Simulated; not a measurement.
# Al_H (−1) in a 64-atom cell of AlH3 (R-3c), part 2 of 2

How does the lattice of AlH3 (R-3c) respond to Al_H at charge −1, and which states lie at the filling edge? The model is a cell of 64 host atoms with 1 H taken out and 1 Al put in.

Plane-wave PAW DFT, r2SCAN; relaxation and single points of a defect supercell at fixed charge in a uniform background.

So far: The structure; Relaxation, r2SCAN.

**3. Levels and charges at this geometry**

Level of this step: plane-wave PAW DFT, r2SCAN; single point of a charged defect supercell on the structure relaxed with r2SCAN.

Defect states can disperse in a cell of this size, so the energy is taken again at a 2×2×2 shifted mesh, on the relaxed structure. This run also reports how far each state near the gap is spread, and the spin density at the nuclei.

The sampling is now a 2×2×2 shifted mesh.

qm1_M1.point/input.yaml

```yaml
crystal:
  checkpoint: "../qm1_M1.relax.run"
  host: checkpoint
total_charge: -1
basis:
  ecutwfc: 500
  xc_grid: 2
hamiltonian:
  xc: r2scan
kpoints:
  mp_grid: { grid: [2, 2, 2], shift: [0.5, 0.5, 0.5] }
magnetization:
  spin_polarized: true
  initial_magnetization: 1
  spin_locking: { lock_magnetization: hard }
scf:
  occupations: { method: fermi_dirac, width: 0.01 }
  max_iter: 100
output:
  forces: true
  eigenvalues: true
  charged_corrections:
    epsilon: [4.62, 4.62, 4.82]
    static_epsilon: [11.29, 11.29, 13.67]
    defect_position: [0.375, 0.55869, 0.69131]
  eigenstates: { localisation: true }
  populations: true
  efg: {}
checkpoint:
  read: "../qm1_M1.relax.run"
  write: "../qm1_M1.point.run"
  compress: false
  write_wavefunctions: false
  write_every: 100000
```

On the command line:

```sh
$ dft run input.yaml --threads 2 --pin off --max-ram 3768MiB --backend cpu --events-out ev --progress --plain --runs-dir out
```

Numbers of over 12 decimals in the logs are rounded to 6 here.

Output:

```text
[...]
crystal.checkpoint: the structure is that of <dir>, a `relax` run, at its step 14: its result, under r2scan at a charge of -1 e; 64 atoms read, 0 with a starting moment; crystal.structure_sha256 for this input is
[...]
Crystal: 64 atoms, lattice volume = 533.723 Å³
Basis set: ecut = 500 eV, 13541 PW (Γ), exchange–correlation on 144×144×144 points (8 copies of the dense FFT grid, shifted against one another)
Bands: 114, of which v1, the nominal top of the filled ones, is band 50 counted from 1 (49 counted from 0)
Symmetry: 1 space group operations
[...]
k-points: 4 of 8 (time reversal used)
[...]
Stability of the state it starts from, as read at its close in the collinear treatment: not read, because the mixer in use, unlike msr1, does not test its closes by its own steps (another_mixer); its run was given moments
Starting moments: Σ|m| = 1 μB on 64 of 64 sites; this step starts from the density that it was given
[...]
SCF iter   1: F=—  HF=-9931.039792 eV  |F-HF|=—  |Δ(HF+E_count)|=         —  Δρ=1.22e-3 (↑1.22e-3 ↓6.89e-4)  dr2=4.48e-2  dr2_τ=4.77e-5  dr2_m=1.65e-3  M=1.000 μB ∫|m|=1.135 μB  β_m=1.20  ethr=4.18e-5  ⟨swp⟩=9.2  Hψ=7355  notcnv=0  defer=2
[...]
spin=Collinear: Kerker preconditioning applied to the charge; magnetization (m = ρ↑ − ρ↓) channel mixes plain (no charge-response kernel on spin).
SCF iter   2: F=—  HF=-9931.052045 eV  |F-HF|=—  |Δ(HF+E_count)|=   1.23e-2  Δρ=7.34e-4 (↑7.34e-4 ↓7.24e-4)  dr2=3.56e-2  dr2_τ=9.45e-6  dr2_m=1.85e-4  M=1.000 μB ∫|m|=1.103 μB  β_m=1.20  ethr=4.18e-5  ⟨swp⟩=3.5  Hψ=1765  notcnv=0  defer=113  κ⁻¹=1.0e0(r=1)
[...]
SCF iter  13: F=-9931.052403 eV  HF=-9931.052403 eV  |F-HF|=1.15e-10  |Δ(HF+E_count)|=  9.88e-10  Δρ=1.75e-7 (↑1.68e-7 ↓1.75e-7)  dr2=4.85e-10  dr2_τ=2.85e-12  dr2_m=1.42e-11  M=1.000 μB ∫|m|=1.074 μB  ethr=2.59e-12  ⟨swp⟩=3.0  Hψ=1499  notcnv=0
SCF 1 converged in 13 iterations: F = -9931.052403 eV  dr2 = 4.85e-10
[...]
this state was not tested for a lower state beside it, because the mixer in use, unlike msr1, does not test its closes by its own steps (another_mixer; see scf.mixing.algorithm and scf.lower_state_search)
SCF converged after 13 iterations
Magnetization: 1.0000 μB (50.0000 up, 49.0000 down)
Absolute magnetization: 1.0753 μB (∫|ρ↑−ρ↓|, with the PAW one-centre terms)
[...]
Per-site moments (μB) at R_I (Å): [(0.00732381, 0.690992), (0.00302938, 0.704766), (0.014303, 0.737032), [... 61 left out ...]
Free energy (F): -9931.052403 eV
[...]
Internal energy: -9931.049610 eV  (E = F + TS)
E sigma→0 (E₀):  -9931.051007 eV
Entropy (-TS):   -0.002794 eV (-0.044 meV/atom)
Fermi energy:    5.241638 (↑ 5.403636, ↓ 5.135910) eV
[...]
--- Forces (eV/Å), atoms counted from 1 ---
  atom   1  Al    -0.00241188     0.09783547    -0.00600875
  atom   2  Al     0.00577889     0.07167162    -0.08537858
  [... 10 atoms left out ...]
  atom  13  H     -0.06398153    -0.01531108    -0.07872946
  [... 9 atoms left out ...]
  atom  23  H      0.02584196     0.10015566    -0.03438113
  [... 1 atom left out ...]
  atom  25  Al     0.07834973     0.07278592    -0.03659175
  [... 2 atoms left out ...]
  atom  28  Al    -0.04894674     0.10557116    -0.01622843
  atom  29  H     -0.09426453     0.08690234     0.10595561
  [... 1 atom left out ...]
  atom  31  H      0.02885225     0.07132808     0.08230915
  atom  32  H      0.00655286    -0.06184029    -0.05315790
  [... 10 atoms left out ...]
  atom  43  H      0.00445015    -0.00597016    -0.02730875
  [... 12 atoms left out ...]
  atom  56  H      0.06502204     0.03674794     0.00953542
  [... 1 atom left out ...]
  atom  58  Al    -0.08517333    -0.06356592     0.09797397
  [... 6 atoms left out ...]
  max |Σ_I F_I| component: 2.81e-4 eV/Å
--- PAW observables at the nuclei: V_zz in 10²¹ V/m², potentials from the cell's mean, atoms counted from 1 ---
  [... 24 lines on atoms farther from the defect left out ...]
  atom  13  H  V_zz =    +1.146855   η = 0.2235   by run symmetry: allowed
            electrostatic potential = -39.942936 V   contact ρ = 3.084581 e/Å³   contact ρ_s (e/Å³): all electrons +0.000409, valence +0.000382
  [... 18 lines on atoms farther from the defect left out ...]
  atom  23  H  V_zz =    +1.174317   η = 0.1674   by run symmetry: allowed
[...]
atom  25  Al V_zz =    -1.220265   η = 0.7961   by run symmetry: allowed
[...]
atom  28  Al V_zz =    -1.748801   η = 0.8637   by run symmetry: allowed
[...]
atom  29  H  V_zz =    +1.155210   η = 0.2082   by run symmetry: allowed
[...]
atom  31  H  V_zz =    -0.470346   η = 0.5689   by run symmetry: allowed
[...]
atom  32  H  V_zz =    +1.172393   η = 0.0988   by run symmetry: allowed
[...]
atom  43  H  V_zz =    +1.162334   η = 0.1066   by run symmetry: allowed
[...]
atom  56  H  V_zz =    +1.172484   η = 0.1643   by run symmetry: allowed
[...]
atom  58  Al V_zz =    +0.987993   η = 0.2076   by run symmetry: allowed
[...]
F Makov-Payne    = n/a  (the rows are of the electrons' constant alone; dft place-levels tells what screens the charge)
[...]
--- Band table (eV; the first three rows and the last of 8) ---
[...]
[... further k-points left out ...]
--- Löwdin populations: 64 sites ---
  site symbol       q [e]    m [muB]
     0     Al      2.2885     0.0537
     1     Al      2.2860     0.0237
  [... 10 atoms left out ...]
    12      H      1.2373     0.0005
  [... 9 atoms left out ...]
    22      H      1.2413    -0.0013
  [... 1 atom left out ...]
    24     Al      2.4577     0.1029
  [... 2 atoms left out ...]
    27     Al      2.6915     0.2759
    28      H      1.2367     0.0008
  [... 1 atom left out ...]
    30      H      1.1874    -0.0047
    31      H      1.2374    -0.0007
  [... 10 atoms left out ...]
    42      H      1.2305    -0.0021
  [... 12 atoms left out ...]
    55      H      1.2400    -0.0016
  [... 1 atom left out ...]
    57     Al      2.4697     0.0624
  [... 6 atoms left out ...]
  spilling = 0.010338 (of n_electrons = 99.000000)
```

Run time: 3.4 min. Hardware: 2 threads of Intel Xeon Platinum 8259CL at 2.50GHz (Skylake/Cascade Lake), shared host; peak memory 1.8 GiB; 6.5 min of CPU time.

Under r2SCAN at a 2×2×2 shifted mesh the largest force component on this structure is 0.22 eV/Å, so it isn't at rest in these settings.

States next to the filling edge at the first k-point, on the run's own zero (eigenstates.tsv). The participation number counts the atoms that a state is spread over, of 64; bands count from 0.

```tsv
spin	band	energy (eV)	occupation	participation	largest share on	share
down	44	0.774	1.00	30.5	H36	0.08
down	45	1.024	1.00	27.1	H16	0.06
down	46	1.046	1.00	26.6	H14	0.10
down	47	2.330	1.00	12.3	Al28	0.21
down	48	4.700	1.00	47.1	Al50	0.04
down	49	5.092	0.99	37.5	Al28	0.09
down	50	5.522	0.00	56.4	Al25	0.03
down	51	5.559	0.00	58.0	Al17	0.03
down	52	5.883	0.00	50.5	H5	0.04
down	53	6.367	0.00	55.3	Al49	0.03
down	54	6.407	0.00	54.3	Al58	0.04
up	44	0.737	1.00	30.1	H36	0.09
up	45	1.003	1.00	27.2	H16	0.08
up	46	1.026	1.00	26.0	H14	0.09
up	47	2.183	1.00	13.5	Al28	0.19
up	48	4.549	1.00	42.6	Al28	0.06
up	49	4.719	1.00	40.7	Al28	0.07
up	50	5.460	0.00	56.4	Al25	0.03
up	51	5.493	0.00	58.0	Al17	0.03
up	52	5.802	0.00	50.2	Al10	0.04
up	53	6.304	0.00	54.5	Al49	0.04
up	54	6.354	0.00	54.0	Al58	0.04
```

Valence electrons by atom (Löwdin), nearest atoms first, with the excess over far atoms of the same element, which can also hold differences between inequivalent host sites (the log counts sites from 0):

```tsv
atom	distance from the centre (Å)	electrons	excess
Al58	1.55	2.470	0.187
Al28	1.56	2.692	0.409
Al25	1.68	2.458	0.175
H31	2.31	1.187	-0.057
H32	2.39	1.237	-0.007
H23	2.39	1.241	-0.003
H56	2.41	1.240	-0.005
H43	2.43	1.230	-0.014
```

The atoms' spheres hold 0.24 of the 1 μB, none over 0.04 μB.

Contact couplings A = (2/3) μ0 ge μB gN μN ρs / (2S h), for each element's most abundant magnetic isotope:

```tsv
atom	isotope	distance from the centre (Å)	contact spin density (e/Å³)	A (MHz)
Al28	27Al	1.56	4.52	780.6
Al25	27Al	1.68	1.47	254.2
Al50	27Al	3.59	1.21	209.0
Al1	27Al	4.27	1.04	179.0
Al41	27Al	3.39	0.824	142.4
Al58	27Al	1.55	0.766	132.3
Al34	27Al	4.24	0.744	128.4
Al33	27Al	4.82	0.573	98.9
Al9	27Al	3.39	0.549	94.8
Al49	27Al	3.91	0.547	94.5
```

From the caveats of place-levels on the r2SCAN run of this state at a 2×2×2 shifted mesh, each cut to its opening words:

- charge −1 (1 μB): how wide its charge is, is not read beside other atoms or cores, and a band state would take no correction
- charge −1 (1 μB): a band-filling correction moves a carrier to the host's band edge, which changes its energy by -1.597 eV
- charge −1 (1 μB): its alignment with the host at atomic sites is doubtful: the cell is too small to show whether the defect's potential has decayed: take a larger one
- charge −1 (1 μB): the host's ions (past the first shell or, of a walk that freed a part, those that it held) aren't shown at rest: they stand up to 0.256 Å off their sites, 0.78 [...]
- charge −1 (1 μB): the far atoms show a dipole or second moment of the defect's charge, for which the correction takes or leaves out 0.125 eV: further moments aren't read, and [...]
- charge −1 (1 μB): its sublattices stand up to 0.0335 Å off the host's, which by the two runs' forces adds about +0.01 eV to its energy against the host's, and moves the band [...]
- charge −1 (1 μB): its moments are held at its close (magnetization.spin_locking), by a field of 0.106 eV a Bohr magneton, and its energy and levels are of the state that this [...]
- charge −1 (1 μB): flagged: stability check not made

**4. Results**

| Quantity | Value |
| --- | --- |
| charge | −1 |
| total moment | 1.00 μB, locked in the input |
| energy gained in the first finished relaxation of this state as set up | 12.94 eV, from the randomly displaced start |
| largest displacement from the ideal sites | 1.56 Å |
| neighbours of Al28 | H 1.80, H 1.82, H 1.85, H 1.86, H 1.91, Al 2.57 Å |
| move of Al28 off its site | 1.56 Å |
| states at the filling edge | filled in part |

**Reading.** At charge −1 the cell relaxes by 12.94 eV from its start (a figure that depends in part on that start) in its first finished relaxation; after the last one (r2SCAN) atoms stand up to 1.56 Å from the ideal sites. place-levels (r2SCAN) holds charge −1 at 1 μB, and puts (0/−1) at 3.19 eV (with band filling) and (−1/−2) at 3.50 eV (with band filling) above the valence top, with a gap of 3.04 eV. The energy fell by 12.937 eV from the randomly displaced start; against the sites as typed, Al28 ends farthest off, by 1.56 Å, once the mean shift is taken out. Al28 ends 1.56 Å from where it was put, so the defect's name tells the start alone. Under r2SCAN at a 2×2×2 shifted mesh, some levels at the filling edge are filled in part, under a smearing of 0.01 eV. Under r2SCAN at a 2×2×2 shifted mesh, the place-levels run that reads this state adds a band-filling term of -1.60 eV, which it does where it finds carriers beyond a band edge of the host. Under r2SCAN the spin or a carrier reads as spread out; as far as it is, those hyperfine couplings shrink as the cell grows and aren't those of a centre alone. What this leaves open: the images are only 8.9 Å apart; r2SCAN makes the gap too small and tends to spread out bound carriers; force components of up to 0.22 eV/Å remain in a run at the final settings.

[Logs are printed without paths, hosts, clocks, repeated set-up lines and the standing remarks that a program may print on its own settings, such as how far it seeks lower states.]

[Hosts, paths, dates, database ids (printed as entryN), source tags and the programs' standing remarks are cut or masked in the printed files.]

[A defect's name tells the site on which it was built; relaxed atoms can leave that site.]

[For some hosts the program warned that the k-mesh of the response run may be too coarse for force constants and the static dielectric constant; such warnings are not shown here.]
